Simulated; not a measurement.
## Formation energy and levels of the vacancy V_O (site 1) in ZrO2 (Pca2_1)

Charge states of V_O (site 1) in ZrO2 (Pca2_1), set against the band edges. Model: a cell of 144 host atoms with 1 O taken out.

Calculated with an electronic-structure code; place-levels on PBE0 runs: charge-transition levels and formation energies with image-charge correction and potential alignment at the atomic sites.

### 1. Starting point

The cell holds 143 atoms: 48 Zr and 95 O. Cell: a = 10.513 Å, b = 11.386 Å, c = 15.211 Å, α = 90.0°, β = 90.0°, γ = 62.5°. It derives from ZrO2 (space group Pca2_1). Nearest the centre at fractional (0.451, 0.465, 0.536): Zr28 at 2.03 Å, Zr26 at 2.15 Å, Zr102 at 2.15 Å, O104 at 2.53 Å, O36 at 2.72 Å, O108 at 2.72 Å, O110 at 2.81 Å, O41 at 2.82 Å.

Screening for the image-charge correction: ε∞ = (5.42, 5.73, 5.43), ε0 = (22.57, 28.82, 27.19), computed on the host (DFPT, PBEsol).

The cell's shortest repeat is 10.5 Å.

### 2. The runs of each charge state

Levels follow from differences of total energies between charge states, each relaxed by itself.

Each atom starts 0.05 Å or so off its site in a random direction. Forces are taken at the zone centre alone. The cell holds 1 electron more than the neutral one, with a uniform background that keeps it neutral on the whole. The electron count is odd, so at least one spin is unpaired; this run locks the moment at 1 μB.

One state's input; the others differ in charge, spin, start and seed, and in occupations where the table says so.

Contents of qm1_M1.relax/input.yaml:

```yaml
crystal:
  lattice:
    - [5.25657752, 0.0, 0.0]
    - [5.25657752, 10.10017554, 0.0]
    - [0.0, 0.0, 5.07048323]
  atoms:
    - { symbol: Zr, position: [0.164979, 0.866385, 0.747311] }
    - { symbol: Zr, position: [0.664979, 0.366385, 0.747311] }
    - { symbol: Zr, position: [0.39775, 0.133615, 0.747311] }
    - { symbol: Zr, position: [0.89775, 0.633615, 0.747311] }
    - { symbol: Zr, position: [0.335021, 0.633615, 0.247311] }
    - { symbol: Zr, position: [0.835021, 0.133615, 0.247311] }
    - { symbol: Zr, position: [0.10225, 0.366385, 0.247311] }
    - { symbol: Zr, position: [0.60225, 0.866385, 0.247311] }
    - { symbol: O, position: [0.001185, 0.230892, 0.500001] }
    - { symbol: O, position: [0.501185, 0.730892, 0.500001] }
    - { symbol: O, position: [0.402222, 0.964963, 0.608688] }
    - { symbol: O, position: [0.902222, 0.464963, 0.608688] }
    - { symbol: O, position: [0.332149, 0.535037, 0.608688] }
    - { symbol: O, position: [0.832149, 0.035037, 0.608688] }
    - { symbol: O, position: [0.462969, 0.269108, 0.500001] }
    - { symbol: O, position: [0.962969, 0.769108, 0.500001] }
    - { symbol: O, position: [0.167851, 0.964963, 0.108688] }
    - { symbol: O, position: [0.667851, 0.464963, 0.108688] }
    - { symbol: O, position: [0.498815, 0.269108, 1.0e-06] }
    - { symbol: O, position: [0.998815, 0.769108, 1.0e-06] }
    - { symbol: O, position: [0.097778, 0.535037, 0.108688] }
    - { symbol: O, position: [0.597778, 0.035037, 0.108688] }
    - { symbol: O, position: [0.037031, 0.230892, 1.0e-06] }
    - { symbol: O, position: [0.537031, 0.730892, 1.0e-06] }
  supercell: [2, 1, 3]
  defects: [{ vacancy: 35 }]
total_charge: -1
basis:
  ecutwfc: 420
  xc_grid: 2
hamiltonian:
  xc: pbesol
kpoints:
  mp_grid: { grid: [1, 1, 1] }
magnetization:
  spin_polarized: true
  initial_magnetization: 1
  spin_locking: { lock_magnetization: hard }
scf:
  occupations: { method: fixed }
  max_iter: 60
output:
  forces: true
  charged_corrections:
    epsilon: [5.42, 5.73, 5.43]
    static_epsilon: [22.57, 28.82, 27.19]
    defect_position: [0.449356, 0.46632, 0.53537]
relax:
  f_tol: 0.02
  max_steps: 60
  random_displacement: { amplitude: 0.05, seed: 8596 }
checkpoint:
  write: "../qm1_M1.relax.run"
  compress: false
  write_wavefunctions: true
  write_every: 100000
```

Command:

```console
$ dft run input.yaml --threads 32 --pin off --max-ram 131891MiB --backend cuda --events-out ev --progress --plain --runs-dir out
```

Exact exchange opens the gap and lessens the self-interaction that spreads bound carriers; this run is a single point that starts from the saved hybrid relaxation.

The run of this state that the levels use, under PBE0:

Contents of qm1_M1.hyb/input.yaml:

```yaml
crystal:
  checkpoint: "../qm1_M1.hrelax.run"
  host: checkpoint
total_charge: -1
basis:
  ecutwfc: 420
  xc_grid: 2
hamiltonian:
  xc: pbe0
kpoints:
  mp_grid: { grid: [1, 1, 1] }
magnetization:
  spin_polarized: true
  initial_magnetization: 1
  spin_locking: { lock_magnetization: hard }
scf:
  occupations: { method: fixed }
  max_iter: 60
output:
  forces: true
  charged_corrections:
    epsilon: [5.42, 5.73, 5.43]
    static_epsilon: [22.57, 28.82, 27.19]
    defect_position: [0.449356, 0.46632, 0.53537]
  eigenvalues: true
  eigenstates: { localisation: true }
  efg: {}
checkpoint:
  read: "../qm1_M1.hrelax.run"
  write: "../qm1_M1.hyb.run"
  compress: false
  write_wavefunctions: false
  write_every: 100000
```

Relaxations under PBEsol at the zone centre alone; times on 1 × NVIDIA GB200 with 32 threads of Arm Neoverse V2, shared host:

| charge | moment (μB) | occupations | outcome | steps | largest displacement against the far atoms (Å) | time |
| --- | --- | --- | --- | --- | --- | --- |
| −1 | 1 | fixed | converged | 11 | 0.12 | 13 s |
| 0 | 0 | fixed | converged | 8 | 0.09 | 7.5 s |
| +1 | 1 | fixed | converged | 5 | 0.17 | 8 s |
| +2 | 0 | fixed | converged | 6 | 0.34 | 5.6 s |

Relaxations under PBE0 at the zone centre alone; times on 1 × NVIDIA GB200 with 32 threads of Arm Neoverse V2, shared host:

| charge | moment (μB) | occupations | outcome | steps | largest displacement against the far atoms (Å) | time |
| --- | --- | --- | --- | --- | --- | --- |
| −1 | 1 | fixed | converged | 9 | 0.15 | 1.7 min |
| 0 | 0 | fixed | converged | 7 | 0.10 | 47 s |
| +1 | 1 | fixed | converged | 4 | 0.18 | 45 s |
| +2 | 0 | fixed | converged | 6 | 0.35 | 40 s |

Single points under PBE0 at the zone centre alone; times on 1 × NVIDIA GB200 with 32 threads of Arm Neoverse V2, shared host:

| charge | moment (μB) | occupations | outcome | time |
| --- | --- | --- | --- | --- |
| −1 | 1 | fixed | converged | 24 s |
| 0 | 0 | fixed | converged | 10 s |
| +1 | 1 | fixed | converged | 24 s |
| +2 | 0 | fixed | converged | 10 s |

Distances (Å) from the ideal centre to the nearest atoms after relaxation with PBE0:

| charge | moment (μB) | 1. | 2. | 3. | 4. | 5. | 6. |
| --- | --- | --- | --- | --- | --- | --- | --- |
| −1 | 1 | Zr 1.90 | Zr 2.13 | Zr 2.13 | O 2.45 | O 2.60 | O 2.69 |
| 0 | 0 | Zr 2.03 | Zr 2.15 | Zr 2.16 | O 2.45 | O 2.64 | O 2.69 |
| +1 | 1 | Zr 2.15 | Zr 2.26 | Zr 2.26 | O 2.37 | O 2.60 | O 2.66 |
| +2 | 0 | O 2.20 | Zr 2.29 | Zr 2.35 | Zr 2.37 | O 2.43 | O 2.53 |

### 3. place-levels, PBEsol, the zone centre alone

Contents of levels.relax.yaml:

```yaml
host:
  run: host.relax.run
states: [qm1_M1.relax.run, q0.relax.run, qp1_M1.relax.run, qp2.relax.run]
chemical_potentials:
  O:
    energy: -558.282649
    dataset: "<sha256 of the dataset>"
```

Command:

```console
$ dft place-levels levels.relax.yaml -- --threads 32 --pin off --max-ram 131891MiB
```

Numbers of over 12 decimals in the logs are rounded to 6 here.

The program printed:

```text
(+2/+1) 2.592 eV above the valence edge, 1.259 eV under the conduction edge
(+1/0) 2.922 eV above the valence edge, 0.929 eV under the conduction edge
(0/-1) 3.758 eV above the valence edge, 0.094 eV under the conduction edge
formation energy of charge +2: +0.616 eV with the Fermi level at the valence edge
formation energy of charge +1: +3.208 eV with the Fermi level at the valence edge
formation energy of charge 0: +6.130 eV with the Fermi level at the valence edge
formation energy of charge -1: +9.888 eV with the Fermi level at the valence edge
  edges by pbesol, gap 3.852 eV; the host is sampled to repeats of 10.51 Å
[... the lines on each state left out ...]
```

Run time: 0.22 s. Hardware: 32 threads of Arm Neoverse V2, shared host.

Under PBEsol the gap is 3.85 eV, (+2/+1) 2.59, (+1/0) 2.92, (0/−1) 3.76 eV.

### 4. A changed set-up

A choice is tested by changing it alone.

levels.relax.try.yaml is levels.relax.yaml with these lines changed:

```diff
+epsilon: 500.0
+static_epsilon: 500.0
```

Command:

```console
$ dft place-levels levels.relax.try.yaml -- --threads 32 --pin off --max-ram 131891MiB
```

The program printed:

```text
(+2/+1) 2.711 eV above the valence edge, 1.140 eV under the conduction edge
(+1/0) 2.950 eV above the valence edge, 0.902 eV under the conduction edge
(0/-1) 3.725 eV above the valence edge, 0.127 eV under the conduction edge
formation energy of charge +2: +0.469 eV with the Fermi level at the valence edge
formation energy of charge +1: +3.181 eV with the Fermi level at the valence edge
formation energy of charge 0: +6.130 eV with the Fermi level at the valence edge
formation energy of charge -1: +9.855 eV with the Fermi level at the valence edge
  edges by pbesol, gap 3.852 eV; the host is sampled to repeats of 10.51 Å
[... the lines on each state left out ...]
```

Run time: 0.21 s. Hardware: 32 threads of Arm Neoverse V2, shared host.

The change: a very large dielectric constant, which removes the point-charge term and changes the alignment.

Levels in eV above the valence top; the changed ones are not the defect's:

|  | gap (eV) | (+2/+1) | (+1/0) | (0/−1) |
| --- | --- | --- | --- | --- |
| changed | 3.85 | 2.71 | 2.95 | 3.72 |
| as set up | 3.85 | 2.59 | 2.92 | 3.76 |

The largest shift is 0.12 eV.

### 5. Placing the levels, PBEsol, one point at (¼, ¼, ¼)

The energy is taken again at one point at (¼, ¼, ¼), on the same structure.

Contents of qm1_M1.semi/input.yaml:

```yaml
crystal:
  checkpoint: "../qm1_M1.relax.run"
  host: checkpoint
total_charge: -1
basis:
  ecutwfc: 420
  xc_grid: 2
hamiltonian:
  xc: pbesol
kpoints:
  mp_grid: { grid: [1, 1, 1], shift: [0.25, 0.25, 0.25] }
magnetization:
  spin_polarized: true
  initial_magnetization: 1
  spin_locking: { lock_magnetization: hard }
scf:
  occupations: { method: fixed }
  max_iter: 60
output:
  forces: true
  charged_corrections:
    epsilon: [5.42, 5.73, 5.43]
    static_epsilon: [22.57, 28.82, 27.19]
    defect_position: [0.449356, 0.46632, 0.53537]
  eigenvalues: true
  eigenstates: { localisation: true }
  efg: {}
checkpoint:
  read: "../qm1_M1.relax.run"
  write: "../qm1_M1.semi.run"
  compress: false
  write_wavefunctions: false
  write_every: 100000
```

Run time: 8.1 s. Hardware: 1 × NVIDIA GB200 with 32 threads; peak memory 2.6 GiB; 2.1 min of CPU time.

Contents of levels.semi.yaml:

```yaml
host:
  run: host.semi.run
states: [qm1_M1.semi.run, q0.semi.run, qp1_M1.semi.run, qp2.semi.run]
geometry_from:
  qm1_M1.semi.run: qm1_M1.relax.run
  q0.semi.run: q0.relax.run
  qp1_M1.semi.run: qp1_M1.relax.run
  qp2.semi.run: qp2.relax.run
  host.semi.run: host.relax.run
chemical_potentials:
  O:
    energy: -558.282649
    dataset: "<sha256 of the dataset>"
```

Command:

```console
$ dft place-levels levels.semi.yaml -- --threads 32 --pin off --max-ram 131891MiB
```

The program printed:

```text
(+2/+1) 2.618 eV above the valence edge, 1.237 eV under the conduction edge
(+1/0) 2.945 eV above the valence edge, 0.910 eV under the conduction edge
(0/-1) 3.748 eV above the valence edge, 0.107 eV under the conduction edge
formation energy of charge +2: +0.609 eV with the Fermi level at the valence edge
formation energy of charge +1: +3.227 eV with the Fermi level at the valence edge
formation energy of charge 0: +6.173 eV with the Fermi level at the valence edge
formation energy of charge -1: +9.921 eV with the Fermi level at the valence edge
  edges by pbesol, gap 3.855 eV; the host is sampled to repeats of 11.39 Å
[... the lines on each state left out ...]
```

The job ended after 0.45 s (32 threads).

Under PBEsol the gap is 3.86 eV, (+2/+1) 2.62, (+1/0) 2.95, (0/−1) 3.75 eV.

### 6. Placing the levels, PBE0

A charged cell interacts with its images and the background, and its potential has another zero than the host's. place-levels removes the first by a point-charge model, screened by the static dielectric constant since the ions have relaxed around the charge, and the second by comparing potentials at atoms far from the defect.

The host is a run of the defect-free crystal in the same cutoffs, grids and k-points, so that basis and sampling errors cancel in part in the differences. The host is run in a cell of 24 atoms on a matching mesh. Its band edges are searched through the zone by a band path, so the gap is smaller than, or equal to, that on the mesh. Chemical potentials are energies per atom of O (O2 molecule), run with the same functional and cutoff.

Contents of levels.hyb.yaml:

```yaml
host:
  run: host.hyb.run
states: [qm1_M1.hyb.run, q0.hyb.run, qp1_M1.hyb.run, qp2.hyb.run]
geometry_from:
  qm1_M1.hyb.run: qm1_M1.hrelax.run
  q0.hyb.run: q0.hrelax.run
  qp1_M1.hyb.run: qp1_M1.hrelax.run
  qp2.hyb.run: qp2.hrelax.run
  host.hyb.run: host.hrelax.run
chemical_potentials:
  O:
    energy: -564.759332
    dataset: "<sha256 of the dataset>"
```

Command:

```console
$ dft place-levels levels.hyb.yaml -- --threads 32 --pin off --max-ram 131891MiB
```

The program printed:

```text
[... repeated set-up lines and file paths are left out, and long positions are rounded to six places ...]
(+2/+1) 4.069 eV above the valence edge, 2.245 eV under the conduction edge
(+1/0) 4.474 eV above the valence edge, 1.839 eV under the conduction edge
(0/-1) 5.434 eV above the valence edge, 0.879 eV under the conduction edge
formation energy of charge +2: -2.249 eV with the Fermi level at the valence edge
formation energy of charge +1: +1.820 eV with the Fermi level at the valence edge
formation energy of charge 0: +6.294 eV with the Fermi level at the valence edge
formation energy of charge -1: +11.728 eV with the Fermi level at the valence edge
  edges by pbe0, gap 6.313 eV; the host is sampled to repeats of 10.51 Å
  the defect's cells are sampled to repeats of 10.51 Å, like sampling
  charge +2: -255106.3911 eV with its correction of +0.169 eV, at epsilon [22.57, 28.82, 27.19], aligned at sites: -0.0442 eV, mean over 88 atomic sites at or beyond 5.26 Å from the host's site at [0.4498, 0.4659, 0.5357] by the defect at [0.4494, 0.4663, [...]
[...]
charge 0: +0.000 eV for its dipole among its images, +0.000 omitted
  charge -1: -255062.7753 eV with its correction of +0.108 eV, at epsilon [22.57, 28.82, 27.19], aligned at sites: -0.0438 eV, mean over 88 atomic sites at or beyond 5.26 Å from the host's site at [0.4498, 0.4659, 0.5357] by the defect at [0.4494, 0.4663, [...]
  of the host: a hybrid's levels can ripple along a path where its exchange mesh is coarse, and an extremum then takes the crest, of which none of its warnings tells: converge the edges in the exchange mesh (kpoints.mp_grid)
  of states[3] (qp2.hyb.run): how wide its charge is, is not read beside other atoms or cores, and a band state would take no correction. [...]
  of states[2] (qp1_M1.hyb.run): how wide its charge is, is not read beside other atoms or cores, and a band state would take no correction. [...]
  of states[1] (q0.hyb.run): its only k-point is the zone centre, where a defect's energies can be off by tenths of an eV or more: see "From the zone centre to a mesh" in the quickstart
  of states[0] (qm1_M1.hyb.run): how wide its charge is, is not read beside other atoms or cores, and a band state would take no correction. [...]
```

It took 0.39 s on 32 threads.

Under PBE0 the gap is 6.31 eV, (+2/+1) 4.07, (+1/0) 4.47, (0/−1) 5.43 eV; the stage before (PBEsol, at other k-points) gave a gap of 3.86 eV and levels within 1.69 eV of these.

Levels between the charges placed, in eV above the valence top:

|  | gap (eV) | (+2/+1) | (+1/0) | (0/−1) |
| --- | --- | --- | --- | --- |
| PBE0 | 6.31 | 4.07 | 4.47 | 5.43 |

Corrections by state:

| charge | moment (μB) | image terms and alignment (eV) | band filling (eV) | ε used | over the lowest of its charge, as the program ranks them, band filling apart (eV) |
| --- | --- | --- | --- | --- | --- |
| +2 | 0.0 | 0.169 | - | principal values (22.57, 27.19, 28.82) | 0.000 |
| +1 | 1.0 | 0.017 | - | principal values (22.57, 27.19, 28.82) | 0.000 |
| 0 | 0.0 | 0.000 | - | - | 0.000 |
| −1 | 1.0 | 0.108 | - | principal values (22.57, 27.19, 28.82) | 0.000 |

From the program's caveats on the states, each cut to its opening words:

- charge +2, +1 (1 μB), −1 (1 μB): how wide its charge is, is not read beside other atoms or cores, and a band state would take no correction
- charge +2, +1 (1 μB), 0, −1 (1 μB): its only k-point is the zone centre, where a defect's energies can be off by tenths of an eV or more
- charge +1 (1 μB), −1 (1 μB): flagged: stability check not made

Chemical potentials of the elements' reference phases, run alike. Formation energy by charge state (elemental references; gap 6.31 eV):

| charge | at valence top (eV) | at conduction bottom (eV) | correction included (eV) |
| --- | --- | --- | --- |
| +2 | -2.25 | 10.38 | 0.17 |
| +1 | 1.82 | 8.13 | 0.02 |
| 0 | 6.29 | 6.29 | 0.00 |
| −1 | 11.73 | 5.41 | 0.11 |

Fermi level (eV), lowest formation energy (eV) and a bar from the least value:
```
     0.00      -2.25 
     0.57      -1.10 ####
     1.15       0.04 ########
     1.72       1.19 ############
     2.29       2.34 ################
     2.87       3.49 ####################
     3.45       4.64 ########################
     4.02       5.79 ############################
     4.59       6.29 ##############################
     5.17       6.29 ##############################
     5.74       5.99 #############################
     6.31       5.41 ###########################
```

### 7. The ladder

Levels between neighbouring charges, in eV above each run's own valence top:

|  | gap (eV) | (+2/+1) | (+1/0) | (0/−1) | GPU time a state at this stage (restarts are quicker than cold starts) |
| --- | --- | --- | --- | --- | --- |
| PBEsol, zone centre alone (relaxations) | 3.85 | 2.59 | 2.92 | 3.76 | 8.4 s |
| PBEsol, (¼, ¼, ¼) | 3.86 | 2.62 | 2.95 | 3.75 | 6.1 s |
| PBE0, zone centre alone | 6.31 | 4.07 | 4.47 | 5.43 | 17 s |

### 8. What came out

```yaml
gap_of_the_host: 6.31 eV (PBE0)
level_plus_2_plus_1: 4.07 eV above the valence top
level_plus_1_over_0: 4.47 eV above the valence top
level_0_minus_1: 5.43 eV above the valence top
lowest_of_the_charges_placed_just_above_the_valence_top_0p02_ev: +2
lowest_of_the_charges_placed_just_below_the_conduction_bottom_0p02_ev: −1
lowest_formation_energy_at_mid_gap_of_the_charges_run_elemental_references: 4.06 eV
```

In words: Of the charges placed (−1, 0, +1 and +2), the lowest changes at 4.07 eV (+2/+1), 4.47 eV (+1/0) and 5.43 eV (0/−1) above the valence top, in a gap of 6.31 eV. Charges above +2 and below −1 were not placed, so these runs say nothing of levels that involve them. States placed: +2 at 0 μB; +1 at 1 μB; 0 at 0 μB; −1 at 1 μB. Other spin states or structures, where not listed, weren't placed. What this leaves open: sampling at the zone centre alone can move energies of charged and open-shell states by tenths of an eV or more in cells of this size; where a gas molecule sets a chemical potential or the host's formation energy, its binding is uncorrected.

[Logs are printed without paths, hosts, clocks, repeated set-up lines and the standing remarks that a program may print on its own settings, such as how far it seeks lower states.]

[Hosts, paths, dates, database ids (printed as entryN), source tags and the programs' standing remarks are cut or masked in the printed files.]

[Where a table of states has a column of steps, it counts the stored structures, which are thinned; the runs took as many ionic steps or more.]

[A defect's name tells the site on which it was built; relaxed atoms can leave that site.]

[For some hosts the program warned that the k-mesh of the response run may be too coarse for force constants and the static dielectric constant; such warnings are not shown here.]
